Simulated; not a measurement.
# Charge state +1 of Sn_C in MgB2C2 (Pnnm)

How does the lattice of MgB2C2 (Pnnm) respond to Sn_C at charge +1, and which states lie at the filling edge? The model is a cell of 80 host atoms with 1 C taken out and 1 Sn put in.

Main program and level: unnamed code; plane-wave PAW DFT, PBEsol; relaxation and single points of a defect supercell at fixed charge in a uniform background.

Most raw output is cut from this account.

### 1. Starting point

The cell holds 80 atoms: 16 Mg, 32 B, 31 C and 1 Sn. Its edges and angles: a = 8.529 Å, b = 8.529 Å, c = 11.064 Å, α = 90.0°, β = 90.0°, γ = 65.6°. It derives from MgB2C2 (space group Pnnm). Nearest the centre at fractional (0.497, 0.282, 0.625): Sn55 at 0.00 Å, B45 at 1.57 Å, B72 at 1.59 Å, B52 at 1.59 Å, Mg64 at 2.33 Å, Mg44 at 2.33 Å, Mg42 at 2.39 Å, C78 at 2.72 Å. The cell carries charge +1.

Screening for the image-charge correction: ε∞ = (10.49, 6.47, 9.37), ε0 = (15.98, 10.31, 13.23), computed on the host (DFPT, PBEsol).

The cell's shortest repeat is 8.5 Å.

Spin is on, and the cell's moment is fixed at 1 μB.

### 2. Relaxation, PBEsol

The atoms start from small random displacements, which break the site symmetry. Forces are taken at one point at (¼, ¼, ¼). The cell holds 1 electron fewer than the neutral one, with a uniform background that keeps it neutral on the whole. The electron count is odd, so at least one spin is unpaired; this run locks the moment at 1 μB.

Input file qp1_M1.relax/input.yaml:

```yaml
crystal:
  lattice:
    - [4.61704894, 7.17101119, 0.0]
    - [-4.61704894, 7.17101119, 0.0]
    - [0.0, 0.0, 2.76589616]
  atoms:
    - { symbol: Mg, position: [0.0, 0.5, 0.5] }
    - { symbol: Mg, position: [0.5, 0.0, 0.5] }
    - { symbol: Mg, position: [0.0, 0.0, 0.0] }
    - { symbol: Mg, position: [0.5, 0.5, 0.0] }
    - { symbol: B, position: [0.30686491, 0.42274144, 0.5] }
    - { symbol: B, position: [0.80686491, 0.92274144, 0.5] }
    - { symbol: B, position: [0.19313509, 0.07725856, 0.5] }
    - { symbol: B, position: [0.69313509, 0.57725856, 0.5] }
    - { symbol: B, position: [0.42274144, 0.80686491, 0.0] }
    - { symbol: B, position: [0.92274144, 0.30686491, 0.0] }
    - { symbol: B, position: [0.07725856, 0.69313509, 0.0] }
    - { symbol: B, position: [0.57725856, 0.19313509, 0.0] }
    - { symbol: C, position: [0.00257364, 0.21824658, 0.5] }
    - { symbol: C, position: [0.50257364, 0.71824658, 0.5] }
    - { symbol: C, position: [0.49742636, 0.28175342, 0.5] }
    - { symbol: C, position: [0.99742636, 0.78175342, 0.5] }
    - { symbol: C, position: [0.21824658, 0.50257364, 0.0] }
    - { symbol: C, position: [0.71824658, 0.00257364, 0.0] }
    - { symbol: C, position: [0.28175342, 0.99742636, 0.0] }
    - { symbol: C, position: [0.78175342, 0.49742636, 0.0] }
  supercell: [1, 1, 4]
  defects: [{ substitution: { at: 54, symbol: Sn } }]
total_charge: 1
basis:
  ecutwfc: 420
  xc_grid: 2
hamiltonian:
  xc: pbesol
kpoints:
  mp_grid: { grid: [1, 1, 1], shift: [0.25, 0.25, 0.25] }
magnetization:
  spin_polarized: true
  initial_magnetization: 1
  spin_locking: { lock_magnetization: hard }
scf:
  occupations: { method: fixed }
  max_iter: 80
output:
  forces: true
  charged_corrections:
    epsilon: [10.49, 6.47, 9.37]
    static_epsilon: [15.98, 10.31, 13.23]
relax:
  f_tol: 0.02
  max_steps: 80
  random_displacement: { seed: 2796 }
checkpoint:
  write: "../qp1_M1.relax.run"
  compress: false
  write_wavefunctions: true
  write_every: 100000
```

Started as:

```console
$ dft run input.yaml --threads 2 --pin off --max-ram 3768MiB --backend cpu --events-out ev --progress --plain --runs-dir out
```

It took 8.7 min on 2 threads of Arm Neoverse V1, shared host; peak memory 2.4 GiB.

Step by step:

```
step  energy less that of the first step (eV)  largest force component (eV/Å)
   1                                   0.0000                         29.6303
   2                                 -14.3190                         11.5013
   3                                 -21.0030                          2.5472
   4                                 -21.6472                          1.0951
   5                                 -21.9805                          1.0506
   6                                 -22.2894                          0.7933
   7                                 -22.6270                          0.7029
   8                                 -22.9802                          0.5773
   9                                 -23.0854                          0.6288
  10                                 -23.1696                          0.2514
  11                                 -23.1530                          0.3144
  12                                 -23.2115                          0.0819
  13                                 -23.2132                          0.0686
  14                                 -23.2139                          0.0154
  15                                 -23.2139                          0.0154
```

Relaxation step 11 was tried and not accepted.

The atoms that moved most (Å, from the sites as typed, ahead of the random displacement, the mean shift of all atoms taken out):

```
atom      dx      dy      dz  length
Sn55   0.415   1.193   0.034   1.263
Mg64  -0.801  -0.040   0.063   0.804
Mg44  -0.734  -0.023  -0.073   0.738
 B72   0.295   0.071   0.306   0.431
 B52   0.253   0.050  -0.270   0.373
Mg42  -0.255   0.161   0.003   0.301
 C54  -0.114   0.220  -0.004   0.248
 B69  -0.092   0.210  -0.019   0.230
```

The largest force component ends at 0.0154 eV/Å, within the tolerance of 0.02 eV/Å. The energy fell by 23.21 eV, counted from the randomly displaced start.

Neighbours of Sn55 at the end:

```
atom  distance (Å)
 B72         2.138
 B52         2.163
 B45         2.486
 B48         2.565
Mg44         2.637
Mg64         2.647
 B70         2.788
 C80         2.800
 B50         2.830
 C60         2.852
```

### 3. Single point on the relaxed structure

This run also reports how far each state near the gap is spread, and the spin density at the nuclei.

Input file qp1_M1.point/input.yaml:

```yaml
crystal:
  checkpoint: "../qp1_M1.relax.run"
  host: checkpoint
total_charge: 1
basis:
  ecutwfc: 420
  xc_grid: 2
hamiltonian:
  xc: pbesol
kpoints:
  mp_grid: { grid: [1, 1, 1], shift: [0.25, 0.25, 0.25] }
magnetization:
  spin_polarized: true
  initial_magnetization: 1
  spin_locking: { lock_magnetization: hard }
scf:
  occupations: { method: fixed }
  max_iter: 80
output:
  forces: true
  eigenvalues: true
  charged_corrections:
    epsilon: [10.49, 6.47, 9.37]
    static_epsilon: [15.98, 10.31, 13.23]
    defect_position: [0.497092, 0.282568, 0.625]
  eigenstates: { localisation: true }
  populations: true
  efg: {}
checkpoint:
  read: "../qp1_M1.relax.run"
  write: "../qp1_M1.point.run"
  compress: false
  write_wavefunctions: false
  write_every: 100000
```

Wall time 51 s (2 threads); peak memory 2.1 GiB; 99 s of CPU time.

States next to the filling edge at the first k-point, on the run's own zero (eigenstates.tsv). The participation number counts the atoms that a state is spread over, of 80; bands count from 0.

```
spin  band  energy (eV)  occupation  participation  largest share on  share
down   190        7.675        1.00           48.9               C37   0.05
down   191        7.697        1.00           38.1               C17   0.08
down   192        7.932        1.00           53.4              Sn55   0.05
down   193        8.002        1.00           33.6               C60   0.04
down   194        8.470        1.00           38.8              Sn55   0.09
down   195        8.554        1.00           22.3               B45   0.13
down   196        8.910        0.00           23.5              Sn55   0.11
down   197        9.761        0.00           52.6               B32   0.05
down   198        9.855        0.00           39.6               B45   0.06
down   199       10.004        0.00           54.2               B45   0.04
down   200       10.208        0.00           44.7               B11   0.07
  up   191        7.675        1.00           37.1               C17   0.08
  up   192        7.899        1.00           51.3              Sn55   0.05
  up   193        7.995        1.00           32.8               C60   0.04
  up   194        8.425        1.00           40.8              Sn55   0.08
  up   195        8.511        1.00           23.3               B45   0.13
  up   196        8.729        1.00           24.7              Sn55   0.11
  up   197        9.731        0.00           52.4               B32   0.04
  up   198        9.830        0.00           39.7               B45   0.06
  up   199        9.984        0.00           53.9               B45   0.04
  up   200       10.191        0.00           44.2               B11   0.07
  up   201       10.348        0.00           53.1               B29   0.07
```

Under PBEsol at one point at (¼, ¼, ¼), the highest filled state is spin up, spread over 25 of 80 atoms, and the lowest empty one, 0.18 eV above it, is spin down, spread over 24 of 80 atoms.

Löwdin populations of the atoms near the centre, and their excess over far atoms of the same element, which can also hold differences between inequivalent host sites (the log counts sites from 0):

```
atom  distance from the centre (Å)  electrons  excess
Sn55                          1.26     13.624       -
 B45                          1.52      3.370   0.243
 B52                          1.96      3.280   0.152
 B72                          2.00      3.269   0.141
Mg42                          2.13      8.345   0.034
 C77                          2.66      4.657   0.020
 C57                          2.67      4.653   0.016
Mg44                          2.74      8.345   0.034
```

The atoms' spheres hold 0.39 of the 1 μB, none over 0.04 μB.

Isotropic hyperfine couplings from the contact spin densities (Fermi contact term with core polarisation, no dipolar part), the largest:

```
atom  isotope  distance from the centre (Å)  contact spin density (e/Å³)  A (MHz)
Sn55    119Sn                          1.26                       -0.361     89.8
 C35      13C                          2.83                       0.0701     11.7
 C75      13C                          2.83                       0.0680     11.3
 B32      11B                          4.29                       0.0472     10.0
 B12      11B                          4.29                       0.0440      9.4
 B66      11B                          4.28                       0.0407      8.7
 B26      11B                          4.27                       0.0401      8.5
 C15      13C                          5.53                       0.0451      7.5
 C60      13C                          3.92                       0.0406      6.8
 B52      11B                          1.96                       0.0234      5.0
```

### 4. One more run at this charge

The first relaxation is repeated from another random start, with a change in its input.

Input file qp1_M1.try0/input.yaml:

```yaml
crystal:
  lattice:
    - [4.61704894, 7.17101119, 0.0]
    - [-4.61704894, 7.17101119, 0.0]
    - [0.0, 0.0, 2.76589616]
  atoms:
    - { symbol: Mg, position: [0.0, 0.5, 0.5] }
    - { symbol: Mg, position: [0.5, 0.0, 0.5] }
    - { symbol: Mg, position: [0.0, 0.0, 0.0] }
    - { symbol: Mg, position: [0.5, 0.5, 0.0] }
    - { symbol: B, position: [0.30686491, 0.42274144, 0.5] }
    - { symbol: B, position: [0.80686491, 0.92274144, 0.5] }
    - { symbol: B, position: [0.19313509, 0.07725856, 0.5] }
    - { symbol: B, position: [0.69313509, 0.57725856, 0.5] }
    - { symbol: B, position: [0.42274144, 0.80686491, 0.0] }
    - { symbol: B, position: [0.92274144, 0.30686491, 0.0] }
    - { symbol: B, position: [0.07725856, 0.69313509, 0.0] }
    - { symbol: B, position: [0.57725856, 0.19313509, 0.0] }
    - { symbol: C, position: [0.00257364, 0.21824658, 0.5] }
    - { symbol: C, position: [0.50257364, 0.71824658, 0.5] }
    - { symbol: C, position: [0.49742636, 0.28175342, 0.5] }
    - { symbol: C, position: [0.99742636, 0.78175342, 0.5] }
    - { symbol: C, position: [0.21824658, 0.50257364, 0.0] }
    - { symbol: C, position: [0.71824658, 0.00257364, 0.0] }
    - { symbol: C, position: [0.28175342, 0.99742636, 0.0] }
    - { symbol: C, position: [0.78175342, 0.49742636, 0.0] }
  supercell: [1, 1, 4]
  defects: [{ substitution: { at: 54, symbol: Sn } }]
total_charge: 1
basis:
  ecutwfc: 420
  xc_grid: 2
hamiltonian:
  xc: pbesol
kpoints:
  mp_grid: { grid: [1, 1, 1], shift: [0.25, 0.25, 0.25] }
magnetization:
  spin_polarized: true
  initial_magnetization: 3
  spin_locking: { lock_magnetization: hard }
scf:
  occupations: { method: fixed }
  max_iter: 80
output:
  forces: true
  charged_corrections:
    epsilon: [10.49, 6.47, 9.37]
    static_epsilon: [15.98, 10.31, 13.23]
    defect_position: [0.497092, 0.282568, 0.625]
relax:
  f_tol: 0.02
  max_steps: 40
  random_displacement: { seed: 2894 }
```

The job ended after 15 min (2 threads; peak memory 2.2 GiB).

The change under test: higher spin. Keys that steer the run, such as step limits, occupations and the start, can differ too, as the input shows.

The steps of the relaxation:

```
step  energy less that of the first step (eV)  largest force component (eV/Å)
   1                                   0.0000                         23.9243
   2                                 -11.9898                          9.2598
   3                                 -17.5121                          2.6652
   4                                 -18.4152                          1.0186
   5                                 -18.7944                          0.9149
   6                                 -19.0980                          0.6011
   7                                 -19.3672                          0.5671
   8                                 -19.6195                          0.5602
   9                                 -19.7822                          0.3359
  10                                 -19.8463                          0.3139
  11                                 -19.8955                          0.1863
  12                                 -19.8898                          0.4586
  13                                 -19.9262                          0.2139
  14                                 -19.9390                          0.1864
  15                                 -19.9450                          0.0857
  16                                 -19.9507                          0.1456
  17                                 -19.9597                          0.1000
  18                                 -19.9653                          0.0709
  19                                 -19.9691                          0.0478
  20                                 -19.9619                          0.1277
  21                                 -19.9707                          0.0204
  22                                 -19.9709                          0.0156
```

Relaxation steps 12, 20 were tried and not accepted.

The atoms that moved most (Å, from the sites as typed, ahead of the random displacement, the mean shift of all atoms taken out):

```
atom      dx      dy      dz  length
Sn55   0.860   1.474   0.018   1.706
Mg64  -0.484  -0.100   0.053   0.497
Mg44  -0.467  -0.090  -0.056   0.479
 B72   0.153   0.061   0.282   0.327
 B52   0.123   0.021  -0.241   0.272
Mg42  -0.229   0.129   0.005   0.263
 B45   0.056  -0.231  -0.011   0.238
 C77   0.078  -0.139  -0.006   0.160
```

With the change (higher spin) the relaxation ends 0.956 eV above the first.

The relaxation ends 250 meV an atom lower than the displaced start, with a largest force component of 0.016 eV/Å.

### 5. A run that was set up wrongly

The same state is set up once more, with less care.

Input file qp1_M1.try1/input.yaml:

```yaml
crystal:
  lattice:
    - [4.61704894, 7.17101119, 0.0]
    - [-4.61704894, 7.17101119, 0.0]
    - [0.0, 0.0, 11.06358464]
  atoms:
    - { symbol: Mg, position: [-0.00029295, 0.49358733, 0.12445372] }
    - { symbol: Mg, position: [0.50079366, -0.00778783, 0.12483568] }
[... 32 atom lines left out ...]
    - { symbol: C, position: [0.50269921, 0.2702589, 0.36916799] }
[... 6 atom lines left out ...]
    - { symbol: Mg, position: [0.48448136, 0.03753415, 0.62487089] }
[... 1 atom line left out ...]
    - { symbol: Mg, position: [0.41973785, 0.57668949, 0.49303679] }
    - { symbol: B, position: [0.30961451, 0.40790614, 0.62397718] }
[... 6 atom lines left out ...]
    - { symbol: B, position: [0.60897051, 0.16797645, 0.47519643] }
[... 2 atom lines left out ...]
    - { symbol: Sn, position: [0.62638095, 0.31871702, 0.62765651] }
[... 1 atom line left out ...]
    - { symbol: C, position: [0.22064605, 0.48350363, 0.49879623] }
    - { symbol: C, position: [0.72714157, -0.02016371, 0.49843168] }
[... 5 atom lines left out ...]
    - { symbol: Mg, position: [0.41133553, 0.58273822, 0.75526945] }
[... 7 atom lines left out ...]
    - { symbol: B, position: [0.61498378, 0.16498177, 0.77723764] }
[... 4 atom lines left out ...]
    - { symbol: C, position: [0.2198537, 0.4811555, 0.75009198] }
    - { symbol: C, position: [0.72704318, -0.02350425, 0.75160097] }
[... 1 atom line left out ...]
    - { symbol: C, position: [0.78051874, 0.5061505, 0.74947989] }
  host:
    repeats: [1, 1, 4]
    atoms:
      - { symbol: Mg, position: [0.0, 0.5, 0.5] }
      - { symbol: Mg, position: [0.5, 0.0, 0.5] }
      # ... 18 more atoms of the perfect host
total_charge: 1
basis:
  ecutwfc: 420
  xc_grid: 2
hamiltonian:
  xc: pbesol
kpoints:
  mp_grid: { grid: [1, 1, 1], shift: [0.25, 0.25, 0.25] }
magnetization:
  spin_polarized: true
  initial_magnetization: 1
  spin_locking: { lock_magnetization: hard }
scf:
  occupations: { method: fixed }
  max_iter: 75
output:
  forces: true
  eigenvalues: true
  charged_corrections:
    epsilon: [10.49, 6.47, 9.37]
    static_epsilon: [15.98, 10.31, 13.23]
    defect_position: [0.497092, 0.282568, 0.625]
```

The job ended after 2.7 min (2 threads; peak memory 2.2 GiB).

The run finished. A setting was moved off its sound value on purpose, so it serves as a test and not as the result.

The fault put into the input: atoms that overlap.

What was changed: crystal.atoms[74].position = [0.24094638, 0.03032311, 0.87557925].

From the caveats of place-levels on the PBEsol run of this state at one point at (¼, ¼, ¼), each cut to its opening words:

- charge +1 (1 μB): how wide its charge is, is not read beside other atoms or cores, and a band state would take no correction
- charge +1 (1 μB): the far atoms show a dipole or second moment of the defect's charge, for which the correction takes or leaves out 0.051 eV: further moments aren't read, and [...]
- charge +1 (1 μB): flagged: stability check not made

### 6. Outcome

```json
{
 "charge": "+1",
 "total moment": "1.00 μB, locked in the input",
 "energy gained in the first finished relaxation of this state as set up": "23.21 eV, from the randomly displaced start",
 "largest displacement from the ideal sites": "1.26 Å",
 "neighbours of Sn55": "B 2.14, B 2.16, B 2.49, B 2.57, Mg 2.64, Mg 2.65 Å",
 "correction by place-levels, image charge and alignment (PBEsol)": "0.59 eV",
 "move of Sn55 off its site": "1.26 Å",
 "highest filled state at the first k-point": "spin up, spread over 25 of 80 atoms",
 "lowest empty state at the first k-point": "0.18 eV above it, spin down, spread over 24 of 80 atoms",
 "largest contact hyperfine coupling": "90 MHz (119Sn, Sn55)"
}
```

At charge +1 the cell relaxes by 23.21 eV from its start (a figure that depends in part on that start) in its first finished relaxation; after the last one (PBEsol) atoms stand up to 1.26 Å from the ideal sites; at the first k-point the highest filled state is spread over 25 of 80 atoms and the lowest empty one lies 0.18 eV above it. place-levels (PBEsol) holds charge +1 at 1 μB, and puts (+1/0) at 0.07 eV above the valence top, with a gap of 1.22 eV. The energy fell by 23.214 eV from the randomly displaced start; against the sites as typed, Sn55 ends farthest off, by 1.26 Å, once the mean shift is taken out. Sn55 ends 1.26 Å from where it was put, so the defect's name tells the start alone. With the change (higher spin) the relaxation ends 0.956 eV above the first. Limits: one k-point off the zone centre stands for the whole zone; the images are only 8.5 Å apart; PBEsol makes the gap too small and tends to spread out bound carriers; spin–orbit coupling, which can matter with heavy atoms, is left out.

[Logs are printed without paths, hosts, clocks, repeated set-up lines and the standing remarks that a program may print on its own settings, such as how far it seeks lower states.]

[Hosts, paths, dates, database ids (printed as entryN), source tags and the programs' standing remarks are cut or masked in the printed files.]

[A defect's name tells the site on which it was built; relaxed atoms can leave that site.]

[For some hosts the program warned that the k-mesh of the response run may be too coarse for force constants and the static dielectric constant; such warnings are not shown here.]
